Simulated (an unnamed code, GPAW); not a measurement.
# SnSeS (model structure): what the settings do to the optical spectrum

Aim: to see which settings the spectrum of SnSeS (model structure) depends on. The structure is a model built here, which may or may not match a known phase. The cell is first relaxed with the unnamed code.

Main program and level: GPAW 26.7.0; DFT, RPBE, plane-wave PAW (GPAW data sets), scalar-relativistic, RPA, optical limit.

This is a report of a sequence of runs, with most program output left out.

**1. The structure**

The cell holds 3 atoms: 1 Sn, 1 Se and 1 S. Cell: a = 3.317 Å, b = 3.317 Å, c = 29.354 Å, α = 90.0°, β = 90.0°, γ = 120.0°. All Ti replaced by Sn in a single layer of TiSeS. Vacuum lies along c. The height across the vacuum is the one that the program set for its solve, not the one typed.

**2. Relaxation**

The structure was built or cut out here, so it is relaxed before any spectrum is computed.

This step: DFT, RPBE, plane-wave PAW, default files, scalar-relativistic, relaxation (unnamed code).

Input file input.yaml:

```yaml
crystal:
  lattice:
    - [3.3170257316, 2.9e-09, 0.0]
    - [-1.6585128683, 2.8726285471, 0.0]
    - [0.0, 0.0, 18.92030911]
  atoms:
    - { symbol: Sn, position: [0.0, 0.0, 0.49346447] }
    - { symbol: Se, position: [0.6666666667, 0.3333333333, 0.57338539] }
    - { symbol: S, position: [0.3333333333, 0.6666666667, 0.42661461] }
  periodic: [true, true, false]
kpoints:
  mp_grid: { grid: [8, 8, 1] }
scf:
  occupations: { method: fermi_dirac, width: 0.05 }
hamiltonian:
  xc: rpbe
output:
  forces: true
  stress: true
relax:
  f_tol: 0.02
  max_steps: 50
  cell: {}
```

Started as:

```bash
$ dft run input.yaml --threads 1 --pin off --max-ram 4096MiB --backend cpu --events-out ev --progress --plain --runs-dir out
```

Run time: 52 s. Hardware: 1 thread of Arm Neoverse V2, shared host; peak memory 0.49 GiB.

With the open boundary the program solves in a cell lengthened to 29.4 Å along the normal; volumes below are of that cell.

Relaxation path:

| step | energy less that of the first step (eV) | largest force component (eV/Å) | volume (Å³) |
| --- | --- | --- | --- |
| 1 | 0.0000 | 6.6074 | 279.70 |
| 2 | -1.9690 | 1.9993 | 290.95 |
| 3 | -2.7992 | 0.8727 | 319.98 |
| 4 | -3.1583 | 0.2371 | 349.78 |
| 5 | -3.2130 | 0.0523 | 365.88 |
| 6 | -3.2151 | 0.0332 | 370.15 |
| 7 | -3.2152 | 0.0057 | 370.24 |
| 8* | -3.2296 | 0.0119 | 370.24 |
| 9 | -3.2299 | 0.0014 | 371.84 |
| 10* | -3.2300 | 0.0013 | 371.84 |

Relaxation steps marked * repeat the geometry before them on a plane-wave basis chosen anew for their cell, so energy and pressure can jump there.

The run keeps the 6 symmetry operations that it works with, so distortions that break them were not tested.

| cell as run | before | after | change |
| --- | --- | --- | --- |
| a (Å) | 3.317 | 3.825 | +15.3 % |
| b (Å) | 3.317 | 3.825 | +15.3 % |

The atoms that moved most (Å, along periodic axes as changes of fractional coordinates times the final cell, across vacuum about the mean position):

| atom | dx | dy | dz | length |
| --- | --- | --- | --- | --- |
| S3 | 0.000 | 0.000 | -0.165 | 0.165 |
| Se2 | 0.000 | 0.000 | 0.136 | 0.136 |
| Sn1 | 0.000 | 0.000 | 0.030 | 0.030 |

The relaxed structure:

```xyz
3
Lattice="3.8245 0.0000 0.0000 -1.9123 3.3121 0.0000 0.0000 0.0000 29.3539" Properties=species:S:1:pos:R:3
Sn    0.0000    0.0000    9.3663
Se    1.9123    1.1040   10.9842
S     0.0000    2.2081    7.9063
```

The relaxation ends with a largest force component of 0.0013 eV/Å.

**3. Ground state**

First the ground state: is it a metal or has it a gap?

This step: DFT, RPBE, plane-wave PAW (GPAW data sets), scalar-relativistic, ground state (GPAW 26.7.0).

The cell differs from the one that the last finished run ended in (c 29.354 → 18.920 Å).

Input file gs.py:

```python
from ase import Atoms
from ase.dft.bandgap import bandgap
from gpaw import GPAW, PW, FermiDirac

atoms = Atoms(['Sn', 'Se', 'S'],
              cell=[[3.824521611697, 0.000000003295, 0.000000000000],
                    [-1.912260808703, 3.312132871405, 0.000000000000],
                    [0.000000000000, 0.000000000000, 18.920309110000]],
              scaled_positions=[[1.000000000000, 0.000000000000, 0.495827879800],
                                [0.666666666667, 0.333333333333, 0.581338697500],
                                [0.333333333333, 0.666666666667, 0.418661302500]],
              pbc=[True, True, False])
atoms.calc = GPAW(mode=PW(500), xc='RPBE', kpts={'size': (7, 7, 1), 'gamma': True},
                  occupations=FermiDirac(0.05), maxiter=150, txt='gs.txt')
print('energy (eV)', atoms.get_potential_energy())
print('Fermi level (eV)', atoms.calc.get_fermi_level())
print('valence electrons', atoms.calc.get_number_of_electrons())
print('gap (eV)', bandgap(atoms.calc, output=None)[0])
print('direct gap (eV)', bandgap(atoms.calc, direct=True, output=None)[0])
atoms.calc.write('gs.gpw')
```

Started as:

```bash
$ OMP_NUM_THREADS=1 python gs.py
```

Read-outs, printed or worked out from the files:

```
energy                 : -11.80 eV
Fermi energy           : -2.279 eV
gap on the k-mesh      : 1.142 eV
direct gap on the mesh : 1.480 eV
electrons              : 26
```

There is a gap, 1.14 eV on this mesh (points off the mesh can give less), so no carriers' term is needed.

**4. Bands for the response**

The response needs many more empty bands than the density does.

This step: DFT, RPBE, plane-wave PAW (GPAW data sets), scalar-relativistic, bands at fixed density (GPAW 26.7.0).

Input file nscf.py:

```python
from ase.dft.bandgap import bandgap
from gpaw import GPAW, FermiDirac

calc = GPAW('gs.gpw').fixed_density(kpts={'size': (24, 24, 1), 'gamma': True}, nbands=58, convergence={'bands': 52},
                                    occupations=FermiDirac(0.001), txt='nscf.txt')
print('gap (eV)', bandgap(calc, output=None)[0])
print('direct gap (eV)', bandgap(calc, direct=True, output=None)[0])
print('top band over the Fermi level (eV)', min(calc.get_eigenvalues(kpt=k)[51] for k in range(len(calc.get_ibz_k_points()))) - calc.get_fermi_level())
calc.write('full.gpw', mode='all')
```

Started as:

```bash
$ OMP_NUM_THREADS=1 python nscf.py
```

This step gave:

```
gap on the k-mesh      : 1.049 eV
direct gap on the mesh : 1.410 eV
```

**5. Dielectric function, RPA**

Transitions between filled and empty bands, summed over the zone, give the optical response, so mesh, band count and broadening shape it.

The induced potential is part of this response.

This step: DFT, RPBE, plane-wave PAW (GPAW data sets), scalar-relativistic, RPA, optical limit (GPAW 26.7.0).

Input file df.py:

```python
from gpaw.response.df import DielectricFunction

df = DielectricFunction('full.gpw', frequencies={'type': 'nonlinear', 'domega0': 0.03, 'omega2': 8},
                        ecut=80,
                        eta=0.05,
                        nbands=52,
                        truncation='2D',
                        txt='df.txt')
for direction in ['x', 'z']:
    df.get_polarizability(xc='RPA', direction=direction, filename=f'df_{direction}.csv')
```

Started as:

```bash
$ OMP_NUM_THREADS=1 python df.py
```

Numbers from this step:

- static polarisability along x: 3.717 Å

The absorbance of the free sheet, E ∥ x has structure finer than the step of the table below, so its rows give means over 0.5 eV, whole bins alone (the curve runs from 0 to 18.2 eV). Peaks (eV: height): 3.59: 15.1, 3.98: 13.2, 4.84: 20.7, 5.17: 15.2, 5.77: 12.9, 6.66: 19.9, 8.70: 9.97.

Sum at mesh points, not converged in k; values under the direct gap are tails of Lorentzian lines. Table of absorbance of the free sheet, E ∥ x by photon energy; means over each step:

photon energy (eV), absorbance of the free sheet, E ∥ x (%) and a bar:
```
      0.5        0.0 
      1.0        0.0 
      1.5        0.6 #
      2.0        1.8 ###
      2.5        3.0 ######
      3.0        3.6 #######
      3.5       11.2 ######################
      4.0       10.9 #####################
      4.5       12.7 #########################
      5.0       15.5 ##############################
      5.5       11.4 ######################
      6.0       12.0 #######################
      6.5       15.1 #############################
      7.0       11.1 #####################
      7.5        6.4 ############
      8.0        4.4 ########
      8.5        7.0 #############
      9.0        9.0 #################
      9.5        6.8 #############
     10.0        6.0 ###########
     10.5        4.6 #########
     11.0        4.6 #########
     11.5        4.5 #########
     12.0        4.2 ########
     12.5        4.0 ########
     13.0        3.5 #######
     13.5        3.2 ######
     14.0        3.5 #######
     14.5        3.5 #######
     15.0        3.3 ######
     15.5        3.2 ######
     16.0        2.6 #####
     16.5        2.2 ####
     17.0        1.9 ####
     17.5        1.9 ####
```

**6. Local-field cutoff, 100 eV**

The size of the dielectric matrix is changed.

Input file df.py:

```python
from gpaw.response.df import DielectricFunction

df = DielectricFunction('full.gpw', frequencies={'type': 'nonlinear', 'domega0': 0.03, 'omega2': 8},
                        ecut=100,
                        eta=0.05,
                        nbands=52,
                        truncation='2D',
                        txt='df.txt')
for direction in ['z']:
    df.get_polarizability(xc='RPA', direction=direction, filename=f'df_{direction}.csv')
```

Started as:

```bash
$ OMP_NUM_THREADS=1 python df.py
```

The runs together. The Im polarisability per area by photon energy; read off at these points:

| photon energy (eV) | base run (Å) | local-field cutoff, 100 eV (Å) |
| --- | --- | --- |
| 0.0 | 0 | 0 |
| 1.0 | 2.1e-4 | 2.1e-4 |
| 2.0 | 5.6e-4 | 5.6e-4 |
| 3.0 | 0.00979 | 0.00962 |
| 4.0 | 0.00838 | 0.00839 |
| 5.0 | 0.0141 | 0.0139 |
| 6.0 | 0.0267 | 0.0268 |
| 7.0 | 0.0530 | 0.0528 |
| 8.0 | 0.106 | 0.106 |
| 9.0 | 0.172 | 0.171 |
| 9.4 | 0.228 | 0.228 |
| 10.0 | 0.115 | 0.115 |
| 11.0 | 0.126 | 0.126 |
| 12.0 | 0.169 | 0.169 |
| 13.0 | 0.198 | 0.198 |
| 14.0 | 0.447 | 0.447 |
| 15.0 | 0.347 | 0.346 |
| 16.0 | 0.531 | 0.531 |
| 17.0 | 0.934 | 0.933 |
| 18.0 | 1.30 | 1.29 |

The most distinct maxima of the Im polarisability per area (base run) lie at 9.42 and 14.04 eV, the highest at 14.0 eV. 

**7. Scissors of 1.5 eV**

A scissors shift moves all empty bands up rigidly, as a cheap stand-in for the quasiparticle correction.

Input file df.py:

```python
from gpaw.response.df import DielectricFunction

df = DielectricFunction('full.gpw', frequencies={'type': 'nonlinear', 'domega0': 0.03, 'omega2': 8},
                        ecut=80,
                        eta=0.05,
                        nbands=52,
                        truncation='2D',
                        eshift=1.5,
                        txt='df.txt')
for direction in ['x']:
    df.get_polarizability(xc='RPA', direction=direction, filename=f'df_{direction}.csv')
```

Started as:

```bash
$ OMP_NUM_THREADS=1 python df.py
```

Read-outs, printed or worked out from the files:

```
static polarisability along x : 2.782 Å
```

The absorbance of the free sheet has structure finer than the step of the table below, so its rows give means over 0.5 eV, whole bins alone (the curve runs from 0 to 18.2 eV). Peaks (eV: height): base run 3.59: 15.1, 3.98: 13.2, 4.84: 20.7, 5.17: 15.2, 5.77: 12.9, 6.66: 19.9, 8.70: 9.97; scissors of 1.5 eV 5.12: 20.0, 5.47: 17.0, 6.33: 25.6, 8.15: 22.9, 10.45: 11.4.

The runs together. Absorbance of the free sheet against photon energy; means over each step:

| photon energy (eV) | base run (%) | scissors of 1.5 eV (%) |
| --- | --- | --- |
| 0.5 | 0.00576 | 0.00155 |
| 1.0 | 0.0343 | 0.00628 |
| 1.5 | 0.614 | 0.0161 |
| 2.0 | 1.80 | 0.0364 |
| 2.5 | 2.97 | 0.0977 |
| 3.0 | 3.60 | 1.20 |
| 3.5 | 11.2 | 3.14 |
| 4.0 | 10.9 | 4.68 |
| 4.5 | 12.7 | 5.35 |
| 5.0 | 15.5 | 15.2 |
| 5.5 | 11.4 | 14.5 |
| 6.0 | 12.0 | 16.4 |
| 6.5 | 15.1 | 19.3 |
| 7.0 | 11.1 | 14.3 |
| 7.5 | 6.36 | 14.8 |
| 8.0 | 4.37 | 18.1 |
| 8.5 | 7.00 | 13.5 |
| 9.0 | 9.00 | 7.71 |
| 9.5 | 6.76 | 5.23 |
| 10.0 | 5.96 | 8.19 |
| 10.5 | 4.62 | 10.5 |
| 11.0 | 4.55 | 7.85 |
| 11.5 | 4.50 | 6.89 |
| 12.0 | 4.23 | 5.33 |
| 12.5 | 3.99 | 5.22 |
| 13.0 | 3.46 | 5.13 |
| 13.5 | 3.24 | 4.82 |
| 14.0 | 3.54 | 4.53 |
| 14.5 | 3.46 | 3.92 |
| 15.0 | 3.31 | 3.66 |
| 15.5 | 3.17 | 4.01 |
| 16.0 | 2.63 | 3.90 |
| 16.5 | 2.22 | 3.73 |
| 17.0 | 1.93 | 3.58 |
| 17.5 | 1.94 | 2.96 |

The static polarisability goes from 3.72 to 2.78 Å.

**8. One more variant**

In this try the input is made faulty on purpose, to show what that does.

df.py: that of step 7 with these lines changed.

```diff
@@ -4,6 +4,5 @@
                         ecut=80,
-                        eta=0.05,
+                        eta=2.0,
                         nbands=52,
                         truncation='2D',
-                        eshift=1.5,
                         txt='df.txt')
```

Started as:

```bash
$ OMP_NUM_THREADS=1 python df.py
```

The run finished. A setting was moved off its sound value on purpose, so it serves as a test and not as the result.

The fault put into the input: a broadening of electronvolts.

The cure is to go back to the base run's input.

The static polarisability goes from 3.72 to 2.96 Å. The lines are 2 eV wide here and 0.05 eV there, which moves peaks by itself.

The absorbance of the free sheet has structure finer than the step of the table below, so its rows give means over 0.5 eV, whole bins alone (the curve runs from 0 to 18.2 eV). Peaks (eV: height): sound run 3.59: 15.1, 3.98: 13.2, 4.84: 20.7, 5.17: 15.2, 5.77: 12.9, 6.66: 19.9, 8.70: 9.97; this run 6.39: 8.37.

The runs together. The absorbance of the free sheet by photon energy; means over each step:

| photon energy (eV) | sound run (%) | this run (%) |
| --- | --- | --- |
| 0.5 | 0.00576 | 0.0923 |
| 1.0 | 0.0343 | 0.356 |
| 1.5 | 0.614 | 0.815 |
| 2.0 | 1.80 | 1.48 |
| 2.5 | 2.97 | 2.36 |
| 3.0 | 3.60 | 3.42 |
| 3.5 | 11.2 | 4.57 |
| 4.0 | 10.9 | 5.70 |
| 4.5 | 12.7 | 6.70 |
| 5.0 | 15.5 | 7.47 |
| 5.5 | 11.4 | 8.00 |
| 6.0 | 12.0 | 8.29 |
| 6.5 | 15.1 | 8.35 |
| 7.0 | 11.1 | 8.21 |
| 7.5 | 6.36 | 7.92 |
| 8.0 | 4.37 | 7.59 |
| 8.5 | 7.00 | 7.27 |
| 9.0 | 9.00 | 6.97 |
| 9.5 | 6.76 | 6.66 |
| 10.0 | 5.96 | 6.33 |
| 10.5 | 4.62 | 5.99 |
| 11.0 | 4.55 | 5.67 |
| 11.5 | 4.50 | 5.37 |
| 12.0 | 4.23 | 5.10 |
| 12.5 | 3.99 | 4.84 |
| 13.0 | 3.46 | 4.61 |
| 13.5 | 3.24 | 4.40 |
| 14.0 | 3.54 | 4.21 |
| 14.5 | 3.46 | 4.03 |
| 15.0 | 3.31 | 3.86 |
| 15.5 | 3.17 | 3.69 |
| 16.0 | 2.63 | 3.52 |
| 16.5 | 2.22 | 3.36 |
| 17.0 | 1.93 | 3.23 |
| 17.5 | 1.94 | 3.13 |

**9. Broadening, 0.02 eV**

The broadening is typed; it stands in for lifetimes and for the finite mesh, and it sets peak heights.

df.py: that of step 8 with these lines changed.

```diff
@@ -4,3 +4,3 @@
                         ecut=80,
-                        eta=2.0,
+                        eta=0.02,
                         nbands=52,
```

Started as:

```bash
$ OMP_NUM_THREADS=1 python df.py
```

Read-outs, printed or worked out from the files:

* static polarisability along x: 3.718 Å

The absorbance of the free sheet has structure finer than the step of the table below, so its rows give means over 0.5 eV, whole bins alone (the curve runs from 0 to 18.2 eV). Peaks (eV: height): base run 3.59: 15.1, 3.98: 13.2, 4.84: 20.7, 5.17: 15.2, 5.77: 12.9, 6.66: 19.9, 8.70: 9.97; broadening, 0.02 eV 3.59: 16.9, 3.98: 15.9, 4.33: 14.6, 4.84: 24.8, 5.17: 16.8, 5.82: 14.0, 6.66: 23.4.

The runs together. The absorbance of the free sheet by photon energy; means over each step:

| photon energy (eV) | base run (%) | broadening, 0.02 eV (%) |
| --- | --- | --- |
| 0.5 | 0.00576 | 0.00231 |
| 1.0 | 0.0343 | 0.0138 |
| 1.5 | 0.614 | 0.588 |
| 2.0 | 1.80 | 1.83 |
| 2.5 | 2.97 | 3.02 |
| 3.0 | 3.60 | 3.22 |
| 3.5 | 11.2 | 11.8 |
| 4.0 | 10.9 | 10.6 |
| 4.5 | 12.7 | 12.7 |
| 5.0 | 15.5 | 15.9 |
| 5.5 | 11.4 | 11.2 |
| 6.0 | 12.0 | 12.1 |
| 6.5 | 15.1 | 15.4 |
| 7.0 | 11.1 | 10.9 |
| 7.5 | 6.36 | 6.16 |
| 8.0 | 4.37 | 4.11 |
| 8.5 | 7.00 | 7.01 |
| 9.0 | 9.00 | 9.11 |
| 9.5 | 6.76 | 6.67 |
| 10.0 | 5.96 | 5.98 |
| 10.5 | 4.62 | 4.54 |
| 11.0 | 4.55 | 4.52 |
| 11.5 | 4.50 | 4.48 |
| 12.0 | 4.23 | 4.20 |
| 12.5 | 3.99 | 3.98 |
| 13.0 | 3.46 | 3.43 |
| 13.5 | 3.24 | 3.19 |
| 14.0 | 3.54 | 3.54 |
| 14.5 | 3.46 | 3.44 |
| 15.0 | 3.31 | 3.30 |
| 15.5 | 3.17 | 3.18 |
| 16.0 | 2.63 | 2.61 |
| 16.5 | 2.22 | 2.18 |
| 17.0 | 1.93 | 1.89 |
| 17.5 | 1.94 | 1.90 |

The static polarisability stays at 3.72 Å.

**10. Fewer bands**

How many empty bands does the window need?

df.py: that of step 9 with these lines changed.

```diff
@@ -4,4 +4,4 @@
                         ecut=80,
-                        eta=0.02,
-                        nbands=52,
+                        eta=0.05,
+                        nbands=26,
                         truncation='2D',
```

Started as:

```bash
$ OMP_NUM_THREADS=1 python df.py
```

Numbers from this step:

| Property | Result |
| --- | --- |
| static polarisability along x | 3.677 Å |

The runs together. The absorbance of the free sheet by photon energy; read off at these points:

| photon energy (eV) | base run (%) | fewer bands (%) |
| --- | --- | --- |
| 0.00 | 0 | 0 |
| 0.50 | 0.00510 | 0.00506 |
| 1.00 | 0.0295 | 0.0292 |
| 1.50 | 0.546 | 0.541 |
| 2.00 | 1.67 | 1.66 |
| 2.50 | 2.71 | 2.68 |
| 3.00 | 4.33 | 4.29 |
| 3.50 | 12.1 | 11.8 |
| 3.59 | 15.0 | 14.8 |
| 4.00 | 12.5 | 12.5 |
| 4.50 | 11.0 | 10.9 |
| 4.84 | 20.7 | 20.6 |
| 5.00 | 12.8 | 12.7 |
| 5.17 | 15.1 | 14.9 |
| 5.50 | 10.8 | - |
| 6.00 | 11.2 | - |
| 6.50 | 14.2 | - |
| 6.66 | 19.8 | - |
| 7.00 | 9.44 | - |
| 7.50 | 5.76 | - |
| 8.00 | 4.10 | - |
| 8.50 | 6.75 | - |
| 9.00 | 9.54 | - |
| 9.50 | 6.66 | - |
| 10.00 | 5.84 | - |
| 10.50 | 4.91 | - |
| 11.00 | 4.98 | - |
| 11.50 | 4.48 | - |
| 12.00 | 4.31 | - |
| 12.50 | 4.23 | - |
| 13.00 | 3.29 | - |
| 13.50 | 3.19 | - |
| 14.00 | 3.42 | - |
| 14.50 | 3.47 | - |
| 15.00 | 3.28 | - |
| 15.50 | 3.23 | - |
| 16.00 | 2.62 | - |
| 16.50 | 2.28 | - |
| 17.00 | 1.96 | - |
| 17.50 | 1.92 | - |
| 18.00 | 2.07 | - |

The static polarisability goes from 3.72 to 3.68 Å.

**11. The ladder**

Missteps, static runs and runs along another axis are left out of this table.

The series side by side:

| no. | run | static polarisability along x (Å) |
| --- | --- | --- |
| 1 | dielectric function, RPA | 3.717 |
| 2 | scissors of 1.5 eV | 2.782 |
| 3 | broadening, 0.02 eV | 3.718 |
| 4 | fewer bands | 3.677 |

**12. Results**

```yaml
static_polarisability_along_x: 3.72 Å
```

**Reading.** The static polarisability, missteps apart, moves most in “scissors of 1.5 eV” (-25 %) and “fewer bands” (-1 %). It changes by under 1 % in “broadening, 0.02 eV”. On the mesh the gap is 1.05 eV and the least direct gap 1.41 eV, so on this mesh the band edges lie at different points. Across the runs of step 11 the static polarisability along x runs from 2.78 Å (scissors of 1.5 eV) to 3.72 Å (broadening, 0.02 eV). Excitons and phonon-assisted transitions are missing; RPBE gaps are as a rule too small, which pulls the onset down and the polarisability up. Spin-orbit coupling is left out although heavy atoms are present. The curves end at 18 eV, about where the summed bands run out. GPAW gives the polarisability directly, with the Coulomb interaction cut off across the sheet. In the base run the sum runs over mesh points 0.08 Å⁻¹ apart with no interpolation, so peaks are partly noise of the mesh and static values carry its error.

[Machine, clock and banner lines and Python warnings are left out of the logs.]

[Logs are printed without paths, hosts, clocks, repeated set-up lines and the standing remarks that a program may print on its own settings, such as how far it seeks lower states.]

[Hosts, paths, dates, database ids (printed as entryN), source tags and the programs' standing remarks are cut or masked in the printed files.]
